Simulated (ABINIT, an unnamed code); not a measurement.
# SiC (P6_3mc): one GW calculation in two programs, part 2 of 3

Wanted: a cross-check of GW on SiC (P6_3mc) between programs and kinds of potentials.

ABINIT 10.8.3 and the unnamed code; PBE and many-body steps on it, plane waves. Known limits of the many-body steps: not at the basis limit; coarse k mesh.

So far. Step 3 (Screening, 6×6×1 mesh, 348 bands, screening to 176.9 eV): Local fields lower ε∞ by 9 %. On a Γ-centred mesh this coarse the value itself is usually too large, while a short band sum pulls it down. Step 4 (ABINIT, norm-conserving, Godby-Needs plasmon pole): The gap on the mesh goes from 2.03 eV to 2.71 eV, a correction of +0.69 eV.

## (6) ABINIT, norm-conserving, contour deformation

This step: G0W0 on PBE, plane waves, norm-conserving pseudopotentials.

The input, run.abi:

```
acell 3*1.0 Angstrom
rprim 
  3.076621010229 -0.000000000007 0.000000000000
  -1.538310505109 2.664431952678 0.000000000000
  0.000000000000 0.000000000000 15.098084320000
ntypat 2
znucl 14 6
natom 12
typat 1 1 1 1 1 1 2 2 2 2 2 2
xred 
  0.333333333333 0.666666666667 0.832986150000
  0.666666666667 0.333333333333 0.332986150000
  0.666666666667 0.333333333333 0.666500600000
  0.333333333333 0.666666666667 0.166500600000
  0.000000000000 0.000000000000 0.499729420000
  0.000000000000 0.000000000000 0.999729420000
  0.000000000000 0.000000000000 0.874366410000
  0.000000000000 0.000000000000 0.374366410000
  0.333333333333 0.666666666667 0.707996780000
  0.666666666667 0.333333333333 0.207996780000
  0.666666666667 0.333333333333 0.541521640000
  0.333333333333 0.666666666667 0.041521640000
pp_dirpath "pseudos"
pseudos "Si.upf, C.upf"
ecut 37
ngkpt 6 6 1
nshiftk 1
shiftk 0 0 0
kptopt 1
chksymbreak 0
istwfk *1
occopt 1
irdwfk 1
optdriver 4
nband 348
gwcalctyp 2
ecutsigx 37
symsigma 1
nkptgw 2
kptgw 
  0.0000000000 0.0000000000 0.0000000000
  0.5000000000 0.0000000000 0.0000000000
bdgw 
  23 26
  23 26
ecuteps 6.5
irdscr 1
gwmem 01
indata_prefix "in"
outdata_prefix "out"
tmpdata_prefix "tmp"
```

On the command line:

```bash
> OMP_NUM_THREADS=1 mpirun -n 16 abinit run.abi > log
```

Numbers of over 12 decimals in the logs are rounded to 6 here.

Log:

```text
.Version 10.8.3 of ABINIT. v10.8.2 released Aug 2026.

 Symmetries : space group P6_3 m c (#186); Bravais hP (primitive hexag.)
[... echo of the input left out ...]
== DATASET  1 ==================================================================
-   mpi_nproc: 16, omp_nthreads: 1 (-1 if OMP is not activated)

--- !DatasetInfo
iteration_state: {dtset: 1, }
dimensions: {natom: 12, nkpt: 7, mband: 348, nsppol: 1, nspinor: 1, nspden: 1, mpw: 9054, }
cutoff_energies: {ecut:  37.0, pawecutdg:  -1.0, }
electrons: {nelect:   4.80000000E+01, charge:   0.00000000E+00, occopt:   1.00000000E+00, tsmear:   1.00000000E-02, }

 SIGMA: Calculation of the GW corrections

 Based on a program developped by R.W. Godby, V. Olevano, G. Onida, and L. Reining.
 Incorporated in ABINIT by V. Olevano, G.-M. Rignanese, and M. Torrent.
.Using double precision arithmetic ; gwpc =  8

[... cell and pseudopotentials left out ...]
--------------------------------------------------------------------------------

 ==== K-mesh for the wavefunctions ====
 Number of points in the irreducible wedge :     7
[... list of points left out ...]
 Together with 12 symmetry operations and time-reversal symmetry
 yields    36 points in the full Brillouin Zone.

 ==== Q-mesh for screening function ====
 Number of points in the irreducible wedge :     7
[... list of points left out ...]
 Together with 12 symmetry operations and time-reversal symmetry
 yields    36 points in the full Brillouin Zone.

 vcoul_init : cutoff-mode = AUXILIARY_FUNCTION
 q-points for optical limit:   1
     1)      0.000010    0.000020    0.000030
 setmesh: FFT mesh size selected  =    27x   27x  160
          total number of points  =       116640

 Number of electrons calculated from density =   48.0000; Expected =   48.0000
[...]
number of omega for Sigma on real axis              0
 max omega for Sigma on real axis  [eV]           0.00
 zcut for avoiding poles [eV]                     0.10

 EPSILON^-1 parameters (SCR file):
 dimension of the eps^-1 matrix on file            675
 dimension of the eps^-1 matrix used               675
 number of plane-waves for wavefunctions          8941
 number of bands                                   348
 number of q-points in IBZ                           7
 number of frequencies                              24
 number of real frequencies                         16
 number of imag frequencies                          8

 matrix elements of self-energy operator (all in [eV])

 Perturbative Calculation

--- !SelfEnergy_ee
iteration_state: {dtset: 1, }
kpoint     : [   0.000,    0.000,    0.000, ]
spin       : 1
KS_gap     :    5.203
QP_gap     :    6.121
Delta_QP_KS:    0.919
data: !SigmaeeData |
     Band     E0 <VxcDFT>   SigX SigC(E0)      Z dSigC/dE  Sig(E)    E-E0       E
       23   6.915 -14.969 -17.624   2.039   0.787  -0.271 -15.454  -0.485   6.430
       23   0.000   0.000   0.000   0.000   0.000   0.000   0.000   0.000   0.000
       24   6.915 -14.969 -17.624   2.039   0.787  -0.271 -15.454  -0.485   6.430
[...]
--- !SelfEnergy_ee
iteration_state: {dtset: 1, }
kpoint     : [   0.500,    0.000,    0.000, ]
spin       : 1
KS_gap     :    3.130
QP_gap     :    4.006
Delta_QP_KS:    0.876
data: !SigmaeeData |
     Band     E0 <VxcDFT>   SigX SigC(E0)      Z dSigC/dE  Sig(E)    E-E0       E
[...]
26   9.134 -10.790  -6.503  -3.967   0.813  -0.229 -10.530   0.260   9.394
       26   0.000   0.000   0.000  -0.000   0.000   0.000  -0.000  -0.000  -0.000

== END DATASET(S) ==============================================================
================================================================================

 -outvars: echo values of variables after computation  --------
           etotal      0.0000000000E+00
            nband         348
             nkpt           7
          spgroup         186
 [... the other variables as echoed above ...]

 Calculation completed.
```

Numbers from this step:

```
G0W0 gap on the points computed              : 2.769 eV
starting gap on the mesh                     : 2.027 eV
k of the valence top                         : 0, 0, 0
k of the conduction bottom                   : 0.5, 0, 0
Z at the valence top                         : 0.787
Z at the conduction bottom                   : 0.812
least direct G0W0 gap on the computed points : 4.006 eV
```

Against G0W0 in ABINIT (6×6×1 mesh, 348 bands, screening to 176.9 eV, Godby-Needs plasmon pole), the gap moves by +0.057 eV.

## (7) the unnamed code, norm-conserving, Godby-Needs plasmon pole

This step: unnamed code; G0W0 on PBE, plane waves, norm-conserving pseudopotentials.

Now the one-shot GW correction: screening in the RPA, then the self-energy of the levels asked for.

The input, input.yaml:

```yaml
crystal:
  lattice:
    - [3.0766210102, 0.0, 0.0]
    - [-1.5383105051, 2.6644319527, 0.0]
    - [0.0, 0.0, 15.09808432]
  atoms:
    - { symbol: Si, position: [0.3333333333, 0.6666666667, 0.83298615] }
    - { symbol: Si, position: [0.6666666667, 0.3333333333, 0.33298615] }
    - { symbol: Si, position: [0.6666666667, 0.3333333333, 0.6665006] }
    - { symbol: Si, position: [0.3333333333, 0.6666666667, 0.1665006] }
    - { symbol: Si, position: [0.0, 0.0, 0.49972942] }
    - { symbol: Si, position: [0.0, 0.0, 0.99972942] }
    - { symbol: C, position: [0.0, 0.0, 0.87436641] }
    - { symbol: C, position: [0.0, 0.0, 0.37436641] }
    - { symbol: C, position: [0.3333333333, 0.6666666667, 0.70799678] }
    - { symbol: C, position: [0.6666666667, 0.3333333333, 0.20799678] }
    - { symbol: C, position: [0.6666666667, 0.3333333333, 0.54152164] }
    - { symbol: C, position: [0.3333333333, 0.6666666667, 0.04152164] }
kpoints:
  mp_grid: { grid: [6, 6, 1] }
hamiltonian:
  xc: pbe
  pseudopotentials: { kind: nc, accuracy: standard }
scf:
  occupations: { method: fixed }
gw:
  n_empty_bands: 324
  ecut_chi: 176.87
  qp_bands: [v2, c2]
  qp_kpoints: [[0.0, 0.0, 0.0], [0.5, 0.0, 0.0]]
  screening: { model: godby_needs }
  pair_densities: pseudo
  plasmon_pole_fit_frequency: 23.1248
basis:
  ecutwfc: 1006.82
```

On the command line:

```bash
> dft run input.yaml --threads 16 --pin off --max-ram 29491MiB --backend cpu --events-out ev --progress --plain --runs-dir out
```

Log:

```text
Warning: basis.ecutwfc = 1006.82 eV is below the records' recommended 1115.666836 eV, and the density's cutoff is lower with it unless basis.ecutrho_ratio is high enough to keep the records' density cutoff: compare with a run at a higher cutoff
Engine: dft, x86_64-unknown-linux-gnu
Pseudopotentials: kind: nc
Pseudopotential: Si, nc, valence charge 4, recommended cutoff 489.804952 eV (normal), Si.nc.paw (PseudoDojo's, or run here from an input of PseudoDojo's; its table is named by hamiltonian.pseudopotentials.accuracy)
Pseudopotential: C, nc, valence charge 4, recommended cutoff 1115.666836 eV (normal), C.nc.paw (PseudoDojo's, or run here from an input of PseudoDojo's; its table is named by hamiltonian.pseudopotentials.accuracy)
Functional definition: PBE
  parameter kappa = 0.804
  parameter beta = 0.066725
  exchange = pbe_x(kappa = kappa, mu = beta*pi^2/3)
  correlation = pbe_c(beta = beta)
Crystal: 12 atoms, lattice volume = 123.766 Å³
Basis set: ecut = 1006.82 eV, 8941 PW (Γ)
Bands: 36, of which v1, the nominal top of the filled ones, is band 24 counted from 1 (23 counted from 0)
Symmetry: 12 space group operations
Space group: P63mc (ITA 186), of the structure as read, at distance tolerance 5.0e-5 Å
k-points: 7 of 36
Non-local potential: Si, projectors of the file, l = 0: 2, l = 1: 2, l = 2: 2
Non-local potential: C, projectors of the file, l = 0: 2, l = 1: 2
Initial density: superposition of atomic densities (chi_scale 0.1, normalization cell, long waves kept (reshape's long-wave potential 0.00 eV rms))
Initial wavefunctions: pseudopotential atomic-orbital guess
Functional: x = pbe(κ = 0.804, μ = 0.219515), c = pbe(β = 0.066725)
SCF iter   1: F=—  HF=-1685.929312 eV  |F-HF|=—  |Δ(HF+E_count)|=         —  Δρ=1.41e-1  dr2=2.98e1  ethr=3.10e-3  ⟨swp⟩=5.1  Hψ=1025  notcnv=0  defer=62
preconditioner: auto → none  [insulator: Δε(μ)=3.821 eV  Ē_g=12.853 eV  n_scr=10 (ndim 8)  ℏωp=23.1 eV  f_vac=0.000  ε∞_Penn≈4.2]
SCF iter   2: F=—  HF=-1677.097466 eV  |F-HF|=—  |Δ(HF+E_count)|=    8.83e0  Δρ=4.79e-2  dr2=1.73e0  ethr=3.10e-3  ⟨swp⟩=5.0  Hψ=744  notcnv=0  defer=65
SCF iter   3: F=—  HF=-1676.705055 eV  |F-HF|=—  |Δ(HF+E_count)|=   3.92e-1  Δρ=1.93e-2  dr2=2.34e-1  ethr=3.10e-3  ⟨swp⟩=3.1  Hψ=454  notcnv=0  defer=68
SCF iter   4: F=—  HF=-1676.701557 eV  |F-HF|=—  |Δ(HF+E_count)|=   3.50e-3  Δρ=2.03e-3  dr2=1.60e-2  ethr=4.88e-4  ⟨swp⟩=2.7  Hψ=297  notcnv=0  defer=70
SCF iter   5: F=—  HF=-1676.698746 eV  |F-HF|=—  |Δ(HF+E_count)|=   2.81e-3  Δρ=8.12e-4  dr2=1.86e-3  ethr=3.33e-5  ⟨swp⟩=3.1  Hψ=333  notcnv=0  defer=70
SCF iter   6: F=—  HF=-1676.698408 eV  |F-HF|=—  |Δ(HF+E_count)|=   3.37e-4  Δρ=2.37e-4  dr2=5.95e-5  ethr=3.88e-6  ⟨swp⟩=2.6  Hψ=347  notcnv=0  defer=70
SCF iter   7: F=—  HF=-1676.698426 eV  |F-HF|=—  |Δ(HF+E_count)|=   1.81e-5  Δρ=5.55e-5  dr2=8.19e-6  ethr=1.24e-7  ⟨swp⟩=2.1  Hψ=375  notcnv=0  defer=65
SCF iter   8: F=—  HF=-1676.698425 eV  |F-HF|=—  |Δ(HF+E_count)|=   7.96e-7  Δρ=1.81e-5  dr2=7.76e-7  ethr=1.71e-8  ⟨swp⟩=2.1  Hψ=335  notcnv=0  defer=65
SCF iter   9: F=-1676.698425 eV  HF=-1676.698425 eV  |F-HF|=6.90e-9  |Δ(HF+E_count)|=   1.14e-7  Δρ=8.55e-6  dr2=5.54e-8  ethr=2.08e-10  ⟨swp⟩=14.3  Hψ=1500  notcnv=0
SCF 1 converged in 9 iterations: F = -1676.698425 eV  dr2 = 5.54e-8
NSCF: frozen V_eff on 7 k-points
G₀W₀ screening: q 1/7
[... further progress lines ...]
NSCF: frozen V_eff on 1 k-points
NSCF: frozen V_eff on 1 k-points
[...]
SCF converged after 9 iterations
Free energy (F): -1676.698425 eV
Harris-Foulkes:  -1676.698425 eV  (|F-HF|=6.90e-9)
Internal energy: -1676.698425 eV  (E = F + TS)
E sigma→0 (E₀):  -1676.698425 eV
Fermi energy:    9.585070 eV
--- Per-component energies (eV) ---
  E_band       = 174.333636
  E_kinetic    = 963.168464
  E_local      = -546.400263  (includes V_loc(G=0)·N_el)
  E_nonlocal   = 42.333457
  E_hartree    = 191.296863
  E_xc         = -617.448875
  E_vxc        = -667.357751  (∫ρ·V_xc dr)
  E_ewald      = -1709.648071
  E_smearing   = -0.000000  (= −TS)
  E_closure    = -0.000000  (closes the sum)
  Σ components = -1676.698425   (vs F -1676.698425, Δ=0.00e0)
--- Band table (eV; the first three rows and the last of 7) ---
  k-point 0: bands = [... 20 lower, 9.2821, 9.5484, 9.5851, 9.5851, 14.7874, 14.9571, 15.3696, 15.8803, ... 8 higher]
  k-point 1: bands = [... 20 lower, 8.8206, 8.8595, 9.2436, 9.3490, 14.3233, 14.7081, 14.8013, 15.4841, ... 8 higher]
  k-point 2: bands = [... 20 lower, 8.0855, 8.1146, 8.5006, 8.7597, 12.4129, 12.5008, 13.3435, 13.9213, ... 8 higher]
  k-point 6: bands = [... 20 lower, 6.4194, 7.3629, 7.5084, 7.5084, 13.0747, 13.0747, 13.3642, 14.6699, ... 8 higher]
--- G₀W₀: ω_p = 23.1248 eV, 36 q-points, 324 empty bands' worth ---
  eigenvalues of the whole cell's RPA ε∞ on this k-mesh (on a slab, of 1 + 4πα/V) = 6.9098, 6.9629, 6.9629; static W/v taken at q = 0 is 0.144030
  GN-PPA: 3727710/15655587 pairs with Re ω̃² < 0 across q-mesh
    ik  band        ε_KS         Σx   Σc(E_QP)       V_xc       Z   E_QP_lin       E_QP  E_QP is
     0    23      9.5851   -17.6290     2.2038   -14.9686  0.7927     9.1274     9.1284  root
     0    24      9.5851   -17.6290     2.2038   -14.9686  0.7927     9.1274     9.1284  root
     0    25     14.7874    -6.9347    -4.7847   -12.1570  0.8054    15.2261    15.2250  root
     0    26     14.9571    -6.8438    -4.8275   -12.1021  0.8048    15.3889    15.3879  root
     3    23      7.9181   -17.0171     2.4618   -13.9244  0.7902     7.2850     7.2872  root
     3    24      8.4816   -17.6395     2.5267   -14.5157  0.7895     7.8826     7.8846  root
     3    25     11.6115    -6.7674    -3.9152   -10.9444  0.8168    11.8737    11.8733  root
     3    26     11.8044    -6.5028    -4.0234   -10.7897  0.8177    12.0682    12.0678  root
```

Elapsed: 50 s, on 16 threads; peak memory 5.7 GiB.

The column dr2 measures how far the density is from self-consistency, as an energy; F and HF (Harris–Foulkes) agree once it is small.

This step gave:

- G0W0 gap on the points computed: 2.745 eV
- starting gap on the mesh: 2.026 eV
- Z at the valence top: 0.7927
- Z at the conduction bottom: 0.8168
- k of the valence top: 0, 0, 0
- k of the conduction bottom: 0, -0.5, 0
- gap by the linearised equation: 2.746 eV

Against G0W0 in ABINIT (6×6×1 mesh, 348 bands, screening to 176.9 eV, Godby-Needs plasmon pole), the gap moves by +0.033 eV.

(Part 2 of 3 ends here.)

[Paths, hosts, dates, memory and timing lines, banners, echoed tables and standing remarks are left out of the program output.]

[Logs are printed without paths, hosts, clocks, repeated set-up lines and the standing remarks that a program may print on its own settings, such as how far it seeks lower states.]

[Runs of the session that timed out or met a known fault of the program may be left out.]

[Hosts, paths, dates, database ids (printed as entryN), source tags and the programs' standing remarks are cut or masked in the printed files.]

[G0W0 gaps are taken among the corrected bands and points alone; a level outside them can change the order at an edge.]

[Where the unnamed code stands beside ABINIT at settings called matched, ABINIT's density can come from a denser mesh and the files from another edition; pairs whose starting gaps differed by over 0.03 eV were left out, so agreement reads better than it is.]
